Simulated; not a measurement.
# TaN (Fm-3m) under uniaxial strain along [110]

Aim: how do the optical modes of TaN (Fm-3m) shift and split under this strain?

Program: an electronic-structure code. Level of theory: DFT LDA, scalar-relativistic, plane waves, PAW; PAW set soft_1. Results are calculated unless marked as measured.

Most raw output is cut from this account.

## (1) The structure

The structure is cubic, space group Fm-3m (No. 225). Conventional cell: a = 4.358 Å, b = 4.358 Å, c = 4.358 Å, α = 90.00°, β = 90.00°, γ = 90.00°. N has 6 Ta at 2.18 Å nearest. Nearest to Ta lie 6 N at 2.18 Å. Farther neighbours and most contacts between anions are not listed.

## (2) Bringing the structure to rest

The cell and atoms are relaxed, since residual forces and stress would shift the frequencies.

input.yaml

```yaml
crystal:
  lattice:
    - [0.0, 2.179, 2.179]
    - [2.179, 0.0, 2.179]
    - [2.179, 2.179, 0.0]
  atoms:
    - { symbol: "N", position: [0.0, 0.0, 0.0] }
    - { symbol: Ta, position: [0.5, 0.5, 0.5] }
kpoints:
  mp_grid: { grid: [16, 16, 16] }
hamiltonian:
  xc: lda
  pseudopotentials: { kind: paw, paw: { folder: soft_1 }, xc_functional: pbe }
scf:
  occupations: { method: gaussian, width: 0.1 }
output:
  forces: true
  stress: true
  eigenvalues: true
  write_density: true
  write_potential: true
  elf: true
  volumetric_format: npy
relax:
  adjacent_minimum: "off"
  f_tol: 0.005
  max_steps: 80
  cell: { stress_tol: 0.05 }
```

On the command line:

```bash
> dft run input.yaml --threads 4 --pin off --max-ram 10240MiB --backend cpu --events-out ev --progress --plain --runs-dir out
```

It took 3.8 s on 4 threads of Arm Neoverse V1, shared host; peak memory 0.35 GiB; 14 s of CPU time.

Relaxation path:

```csv
step,energy less that of the first step (eV),largest force component (eV/Å),pressure (GPa),volume (Å³)
1,0.0000,0.0000,-2.64,20.69
2,-0.0015,0.0000,1.08,20.49
3,-0.0016,0.0000,-0.01,20.55
4*,-0.0012,0.0000,-0.04,20.55
```

Relaxation steps marked * repeat the geometry before them on a plane-wave basis chosen anew for their cell, so energy and pressure can jump there.

The run keeps the 48 symmetry operations that it works with, so distortions that break them were not tested.

```csv
"conventional cell, symmetrised",before,after,change
a (Å),4.358,4.348,-0.2 %
b (Å),4.358,4.348,-0.2 %
c (Å),4.358,4.348,-0.2 %
volume (Å³/atom),10.35,10.27,-0.7 %
```

The relaxed structure:

```cif
data_structure
_symmetry_space_group_name_H-M 'P 1'
_symmetry_Int_Tables_number 1
_cell_length_a 3.0744
_cell_length_b 3.0744
_cell_length_c 3.0744
_cell_angle_alpha 60.000
_cell_angle_beta 60.000
_cell_angle_gamma 60.000
_cell_volume 20.55
loop_
_atom_site_label
_atom_site_type_symbol
_atom_site_fract_x
_atom_site_fract_y
_atom_site_fract_z
_atom_site_occupancy
N1 N 0.00000 0.00000 0.00000 1
Ta2 Ta 0.50000 0.50000 0.50000 1
```

Numbers from this step:

```
pressure          : -0.03856 GPa
volume per atom   : 10.27 Å³
gap on the k-mesh : 0 eV
```

ELF in the ac plane of the conventional cell at fractional y = 0.000, with atoms of N and Ta within 0.2 Å of it. It is the smooth field of the valence electrons, not physical close to the nuclei.

Values, 14 rows by 14 columns, each cell a mean:
```
0.38 0.68 0.70 0.33 0.36 0.68 0.50 0.38 0.67 0.57 0.25 0.51 0.75 0.50
0.74 0.76 0.61 0.29 0.27 0.57 0.68 0.67 0.67 0.42 0.21 0.44 0.70 0.75
0.53 0.48 0.37 0.24 0.19 0.27 0.36 0.37 0.31 0.21 0.20 0.31 0.44 0.51
0.27 0.24 0.20 0.20 0.24 0.29 0.33 0.34 0.32 0.27 0.23 0.20 0.21 0.25
0.58 0.52 0.32 0.20 0.37 0.61 0.70 0.71 0.67 0.52 0.27 0.21 0.42 0.57
0.57 0.70 0.52 0.24 0.48 0.76 0.68 0.58 0.72 0.67 0.32 0.31 0.67 0.67
0.17 0.57 0.58 0.27 0.53 0.74 0.38 0.17 0.58 0.71 0.34 0.37 0.67 0.38
0.38 0.67 0.57 0.25 0.51 0.75 0.50 0.38 0.68 0.70 0.33 0.36 0.68 0.50
0.67 0.67 0.42 0.21 0.44 0.70 0.75 0.74 0.76 0.61 0.29 0.27 0.57 0.68
0.37 0.31 0.21 0.20 0.31 0.44 0.51 0.53 0.48 0.37 0.24 0.19 0.27 0.36
0.34 0.32 0.27 0.23 0.20 0.21 0.25 0.27 0.24 0.20 0.20 0.24 0.29 0.33
0.71 0.67 0.52 0.27 0.21 0.42 0.57 0.58 0.52 0.32 0.20 0.37 0.61 0.70
0.58 0.72 0.67 0.32 0.31 0.67 0.67 0.57 0.70 0.52 0.24 0.48 0.76 0.68
0.17 0.58 0.71 0.34 0.37 0.67 0.38 0.17 0.57 0.58 0.27 0.53 0.74 0.38
```
Columns run along a (4.3 Å), rows up along c (4.3 Å), edges of the conventional cell, whose origin can differ from the input's. Atoms in or near the plane, at fractional coordinates: N at (0.00, 0.00), N at (0.50, 0.50), Ta at (0.50, 0.00), Ta at (0.00, 0.50).

Valence density in the ac plane of the conventional cell at fractional y = 0.000, with atoms of N and Ta within 0.2 Å of it. It is the smooth field of the valence electrons, not physical close to the nuclei.

Ten even steps from '0' (0.3 e/Å³) to '9' (4.6 e/Å³), each cell a mean:
```
75101799940136
32000377520013
10000012100001
10000000000000
53100012100024
98300256310159
79511377620279
99401367510179
75200133200037
21000011000001
00000001000000
21000245310001
63101599830025
76202797951137
```
Columns run along a (4.3 Å), rows up along c (4.3 Å), edges of the conventional cell, whose origin can differ from the input's. Atoms in or near the plane, at fractional coordinates: N at (0.00, 0.00), N at (0.50, 0.50), Ta at (0.50, 0.00), Ta at (0.00, 0.50).

Electrostatic potential energy in the ac plane of the conventional cell at fractional y = 0.000, with atoms of N and Ta within 0.2 Å of it. With pseudopotentials it is smooth inside the atoms' cores, unlike the true potential.

Ten even steps from '0' (-44 eV) to '9' (19 eV), each cell a mean:
```
14896200148962
57998522368986
99999866789999
78999998999988
45799987899864
02589743589731
00479510378620
01489621489620
23689865799852
67899999999986
89999887899999
78998644579998
35897310258974
03786200047951
```
Columns run along a (4.3 Å; values clipped at the 3rd and 97th percentile), rows up along c (4.3 Å), edges of the conventional cell, whose origin can differ from the input's. Atoms in or near the plane, at fractional coordinates: N at (0.00, 0.00), N at (0.50, 0.50), Ta at (0.50, 0.00), Ta at (0.00, 0.50).

In this step the volume went from 10.35 to 10.27 Å³/atom.

## (3) Tight relaxation

Phonons need small forces and stress, so the relaxation is finished with tight tolerances on 16×16×16 k points.

input.yaml, the sections that differ from step 2:

```yaml
crystal:
  lattice:
    - [0.0, 2.1739036719, 2.1739036719]
    - [2.1739036719, 0.0, 2.1739036719]
    - [2.1739036719, 2.1739036719, 0.0]
  atoms:
    - { symbol: "N", position: [0.0, 0.0, 0.0] }
    - { symbol: Ta, position: [0.5, 0.5, 0.5] }
scf:
  occupations: { method: methfessel_paxton, width: 0.2 }
output:
  forces: true
  stress: true
  eigenvalues: true
relax:
  adjacent_minimum: "off"
  f_tol: 0.001
  max_steps: 60
  cell: { stress_tol: 0.01 }
# kpoints, hamiltonian: as in step 2
```

Wall time 3.3 s (4 threads); peak memory 0.34 GiB; 12 s of CPU time.

Little changed from the start: no atom moved by 0.005 Å and no cell edge by 0.1 %.

This step gave:

- pressure: -4.76e-4 GPa

The forces vanish by symmetry and the pressure is 0.000 GPa, within the tolerances set. The cell now holds 10.27 Å³/atom.

## (4) Modes at rest

Phonons follow from the second derivative of the energy, found here by linear response.

The modes at rest are the reference of the series.

input.yaml, the sections that differ from step 3:

```yaml
crystal:
  lattice:
    - [0.0, 2.1738081265, 2.1738081265]
    - [2.1738081265, 0.0, 2.1738081265]
    - [2.1738081265, 2.1738081265, 0.0]
  atoms:
    - { symbol: "N", position: [0.0, 0.0, 0.0] }
    - { symbol: Ta, position: [0.5, 0.5, 0.5] }
output:
  eigenvalues: true
phonons:
  method: dfpt
# kpoints, hamiltonian, scf: as in step 3
# relax: removed
```

Elapsed: 8.4 s, on 4 threads; peak memory 0.57 GiB; 31 s of CPU time.

This step gave:

| Item | Value |
| --- | --- |
| sum-rule residual before enforcement | 2.08e-5 eV/Å² |
| point group | m-3m |
| highest optical mode at the zone centre (no LO-TO term) | 421.4 cm⁻¹ |
| lowest optical zone-centre mode | 421.4 cm⁻¹ |

Patterns of degenerate modes are one choice out of their space. The modes at Γ (shares of kinetic energy by element, %):

```csv
mode,frequency (cm⁻¹),symmetry,N %,Ta %
1,0.0,acoustic,7,93
2,0.0,acoustic,7,93
3,0.0,acoustic,7,93
4,421.4,T1u,93,7
5,421.4,T1u,93,7
6,421.4,T1u,93,7
```

Displacements in mode 6 (421.4 cm⁻¹), the largest set to 1:
```
N1   0.00 -0.12  1.00
Ta2  0.00  0.01 -0.08
```

Before it was imposed, the acoustic sum rule was missed by 2.1e-5 eV/Å². Small misses are needed for a sound result but don't prove that mesh and cutoff are converged. The lowest optical mode is real, 421 cm⁻¹.

## (5) Relaxation of a member: uniaxial strain of +4 % along [110]

The cell takes a uniaxial strain of +4 % along [110]. The strained length and the angles are held, while the rest of the cell and the atoms relax.

input.yaml, the sections that differ from step 4:

```yaml
crystal:
  lattice:
    - [0.0656059029, 2.1951545488, 2.1677267011]
    - [2.1951545488, 0.0656059029, 2.1677267011]
    - [2.2607604517, 2.2607604517, 0.0]
  atoms:
    - { symbol: "N", position: [0.0, 0.0, 0.0] }
    - { symbol: Ta, position: [0.5, 0.5, 0.5] }
  conventional_axes: [[0, 0, 1], [1, -1, 0], [1, 1, -1]]
output:
  forces: true
  stress: true
  eigenvalues: true
relax:
  adjacent_minimum: "off"
  f_tol: 0.001
  max_steps: 60
  cell: { stress_tol: 0.01, fix: [a, angles] }
# kpoints, hamiltonian, scf: as in step 4
# phonons: removed
```

Elapsed: 23 s, on 4 threads; peak memory 0.51 GiB.

Step by step:

```csv
step,energy less that of the first step (eV),largest force component (eV/Å),pressure (GPa),volume (Å³)
1,0.0000,0.0000,-5.56,20.87
2,-0.0018,0.0000,-1.75,20.65
3,-0.0019,0.0000,-3.01,20.72
4,-0.0019,0.0000,-3.01,20.72
5,-0.0019,0.0000,-3.02,20.73
6*,-0.0016,0.0000,-3.04,20.73
7,-0.0016,0.0000,-3.01,20.72
8*,-0.0016,0.0000,-3.01,20.72
```

Relaxation steps marked * repeat the geometry before them on a plane-wave basis chosen anew for their cell, so energy and pressure can jump there.

The run keeps the 8 symmetry operations that it works with, so distortions that break them were not tested.

```csv
"conventional cell, symmetrised",before,after,change
a (Å),3.012,2.993,-0.6 %
b (Å),3.197,3.197,+0.0 %
c (Å),4.335,4.331,-0.1 %
volume (Å³/atom),10.44,10.36,-0.7 %
```

The relaxed structure:

```xyz
2
Lattice="0.0722 2.1886 2.1656 2.1886 0.0722 2.1656 2.2608 2.2608 0.0000" Properties=species:S:1:pos:R:3 pbc="T T T"
N     0.0000    0.0000    0.0000
Ta    2.2608    2.2608    2.1656
```

This step gave:

* pressure: -3.011 GPa
* volume per atom: 10.36 Å³

The forces vanish by symmetry.

The cell shrank by 0.7 % in volume.

## (6) Modes of this member: uniaxial strain of +4 % along [110]

The zone-centre modes follow for uniaxial strain of +4 % along [110].

input.yaml, the sections that differ from step 5:

```yaml
crystal:
  lattice:
    - [0.0722033108, 2.1885571409, 2.1656348661]
    - [2.1885571409, 0.0722033108, 2.1656348661]
    - [2.2607604517, 2.2607604517, 0.0]
  atoms:
    - { symbol: "N", position: [0.0, 0.0, 0.0] }
    - { symbol: Ta, position: [0.5, 0.5, 0.5] }
output:
  eigenvalues: true
phonons:
  method: dfpt
# kpoints, hamiltonian, scf: as in step 5
# relax: removed
```

The job ended after 36 s (4 threads; peak memory 1.2 GiB).

Numbers from this step:

| Item | Value |
| --- | --- |
| sum-rule residual before enforcement | 1.12e-4 eV/Å² |
| point group | mmm |
| highest optical mode at the zone centre (no LO-TO term) | 434.8 cm⁻¹ |
| lowest optical zone-centre mode | 391.6 cm⁻¹ |

Patterns of degenerate modes are one choice out of their space. The modes at Γ (shares of kinetic energy by element, %):

```csv
mode,frequency (cm⁻¹),symmetry,N %,Ta %
1,0.0,acoustic,7,93
2,0.0,acoustic,7,93
3,0.0,acoustic,7,93
4,391.6,B3u,93,7
5,421.7,B2u,93,7
6,434.8,B1u,93,7
```

Displacements in mode 4 (391.6 cm⁻¹), the largest set to 1:
```
N1  -1.00  1.00  0.00
Ta2  0.08 -0.08  0.00
```

Displacements in mode 6 (434.8 cm⁻¹), the largest set to 1:
```
N1   0.00  0.00  1.00
Ta2  0.00  0.00 -0.08
```

The lowest optical mode is real, 392 cm⁻¹, and the highest lies at 434.8 cm⁻¹.

For the highest optical mode at the zone centre (no LO-TO term), step 4 gave 421 cm⁻¹; this run, with strain 4 %, gives 435 cm⁻¹ (+3 %).

## (7) Relaxation of a member: uniaxial strain of -4 % along [110]

The cell takes a uniaxial strain of -4 % along [110]. The strained length and the angles are held, while the rest of the cell and the atoms relax.

input.yaml, the sections that differ from step 6:

```yaml
crystal:
  lattice:
    - [-0.0693720837, 2.1562278852, 2.1741671523]
    - [2.1562278852, -0.0693720837, 2.1741671523]
    - [2.0868558014, 2.0868558014, 0.0]
  atoms:
    - { symbol: "N", position: [0.0, 0.0, 0.0] }
    - { symbol: Ta, position: [0.5, 0.5, 0.5] }
  conventional_axes: [[0, 0, 1], [1, -1, 0], [1, 1, -1]]
output:
  forces: true
  stress: true
  eigenvalues: true
relax:
  adjacent_minimum: "off"
  f_tol: 0.001
  max_steps: 60
  cell: { stress_tol: 0.01, fix: [a, angles] }
# kpoints, hamiltonian, scf: as in step 6
# phonons: removed
```

It took 23 s on 4 threads; peak memory 0.5 GiB.

Step by step:

```csv
step,energy less that of the first step (eV),largest force component (eV/Å),pressure (GPa),volume (Å³)
1,0.0000,0.0000,6.85,20.20
2,-0.0016,0.0000,3.02,20.39
3,-0.0018,0.0000,3.64,20.36
4,-0.0018,0.0000,3.73,20.35
5,-0.0018,0.0000,3.72,20.35
6*,-0.0022,0.0000,3.75,20.35
7,-0.0022,0.0000,3.71,20.35
8*,-0.0022,0.0000,3.71,20.35
```

Relaxation steps marked * repeat the geometry before them on a plane-wave basis chosen anew for their cell, so energy and pressure can jump there.

Forces are held to the 8 operations that the run works with; a distortion that breaks them can't arise in this run.

```csv
"conventional cell, symmetrised",before,after,change
a (Å),2.951,2.951,-0.0 %
b (Å),3.147,3.172,+0.8 %
c (Å),4.348,4.348,-0.0 %
volume (Å³/atom),10.10,10.18,+0.8 %
```

The relaxed structure:

```
N Ta
1.0
    -0.07816    2.16501    2.17412
     2.16501   -0.07816    2.17412
     2.08686    2.08686    0.00000
N Ta
1 1
Direct
  0.00000 0.00000 0.00000
  0.50000 0.50000 0.50000
```

Numbers from this step:

```yaml
pressure: 3.709 GPa
volume_per_atom: 10.18 Å³
```

The forces vanish by symmetry.

## (8) Modes of this member: uniaxial strain of -4 % along [110]

The zone-centre modes follow for uniaxial strain of -4 % along [110].

input.yaml, the sections that differ from step 7:

```yaml
crystal:
  lattice:
    - [-0.0781579259, 2.1650137273, 2.1741184979]
    - [2.1650137273, -0.0781579259, 2.1741184979]
    - [2.0868558014, 2.0868558014, 0.0]
  atoms:
    - { symbol: "N", position: [0.0, 0.0, 0.0] }
    - { symbol: Ta, position: [0.5, 0.5, 0.5] }
output:
  eigenvalues: true
phonons:
  method: dfpt
# kpoints, hamiltonian, scf: as in step 7
# relax: removed
```

It took 35 s on 4 threads; peak memory 1.1 GiB; 2.2 min of CPU time.

This step gave:

```
sum-rule residual before enforcement                    : 1.11e-4 eV/Å²
highest optical mode at the zone centre (no LO-TO term) : 465.2 cm⁻¹
lowest optical zone-centre mode                         : 418.6 cm⁻¹
```

Patterns of degenerate modes are one choice out of their space. The modes at Γ (shares of kinetic energy by element, %):

```csv
mode,frequency (cm⁻¹),symmetry,N %,Ta %
1,0.0,acoustic,7,93
2,0.0,acoustic,7,93
3,0.0,acoustic,7,93
4,418.6,B1u,93,7
5,428.2,B3u,93,7
6,465.2,B2u,93,7
```

The lowest optical mode is real, 419 cm⁻¹, and the highest lies at 465.2 cm⁻¹.

For the highest optical mode at the zone centre (no LO-TO term), step 4 gave 421 cm⁻¹; this run, with strain -4 %, gives 465 cm⁻¹ (+10 %).

## (9) All members side by side

The members are set side by side, also those not shown above.

Stress is positive in compression; energies are extrapolated to zero smearing, and E0 is that at rest; the edges not held and the atoms are relaxed in each cell; all runs use 16×16×16 k points and Methfessel-Paxton smearing of 0.2 eV. State of the crystal along the series:

```csv
strain (%),stress along the axis (GPa),free strain along [-110] (%),free strain along [001] (%),E - E0 (meV/atom)
-4,11.13,3.191,0.01428,13.22
-3,7.959,2.382,0.01652,7.01
-2,4.976,1.574,0.02817,2.787
-1,2.065,0.7998,0.02639,0.5511
0,-4.76e-4,0,0,0
1,-1.896,-0.7578,-0.06521,0.5118
2,-4.254,-1.412,-0.1698,2.41
3,-6.611,-2.036,-0.2798,5.79
4,-9.038,-2.643,-0.376,10.61
```

Optical modes are counted from below at rest and tracked from member to member by their patterns, and modes that stay within 0.3 cm⁻¹ of each other stand once; labels, where given, are those at rest; the edges not held and the atoms are relaxed in each cell; all runs use 16×16×16 k points and Methfessel-Paxton smearing of 0.2 eV. Optical modes along the series:

```csv
strain (%),"optical mode 1 T1u, moving along [-110] (cm⁻¹)","optical mode 2 T1u, moving along [001] (cm⁻¹)","optical mode 3 T1u, moving along [110] (cm⁻¹)"
-4,465.2,418.6,428.2
-3,456,416.1,428.3
-2,444.8,416.4,426.9
-1,432.9,419.1,421.7
0,421.4,421.4,421.4
1,412.7,422.7,424.5
2,406.6,425,425.7
3,399.9,429.3,425.4
4,391.6,434.8,421.7
```

Value and slope at zero strain of a cubic (a lower polynomial where under five rows exist) through the rows within 2 % of rest. Slopes at rest:

```csv
mode,frequency (cm⁻¹),shift per percent of strain (cm⁻¹),shift per GPa of compressive stress (cm⁻¹)
"optical mode 1 T1u, moving along [-110]",421.6,-10.28,5.5
"optical mode 2 T1u, moving along [001]",421.2,1.7,-0.91
"optical mode 3 T1u, moving along [110]",421.7,1.97,-1.05
```

## (10) Outcome

```
members                                                          : 9
highest optical mode at the zone centre (no LO-TO term), at rest : 421.4 cm⁻¹
Young’s modulus along [110]                                      : 187 GPa
optical mode 1 T1u, moving along [-110], shift per percent       : -10.28 cm⁻¹
optical mode 2 T1u, moving along [001], shift per percent        : 1.70 cm⁻¹
optical mode 3 T1u, moving along [110], shift per percent        : 1.97 cm⁻¹
```

In words: The stress changes by 1.87 GPa for each percent, a Young’s modulus of 187 GPa along [110]. For each percent the free edges respond with -0.79 % along [-110] and -0.04 % along [001]. The strain lowers the symmetry: the level at 421.4 cm⁻¹ splits, into 465.2, 418.6 and 428.2 cm⁻¹ at -4 %. Within 2 % of rest optical mode 1 T1u, moving along [-110], optical mode 2 T1u, moving along [001] and optical mode 3 T1u, moving along [110] bend away from a straight line, so a single slope holds only near rest. These are harmonic frequencies at zero temperature: anharmonic shifts, linewidths and thermal expansion are left out. Spin-orbit coupling is left out, which can matter for the heavy elements here. With no gap, or one that is small against the smearing, the frequencies hang on the k mesh and the smearing, most of all near Kohn anomalies. The PAW files were made for PBE; the program adapts parts of them to the functional of the run, but their partial waves stay those of PBE, an approximation that was not tested in this session. Only the zone centre was solved, so an instability at another wavevector cannot show here.

[Logs are printed without paths, hosts, clocks, repeated set-up lines and the standing remarks that a program may print on its own settings, such as how far it seeks lower states.]

[Hosts, paths, dates, database ids (printed as entryN), source tags and the programs' standing remarks are cut or masked in the printed files.]
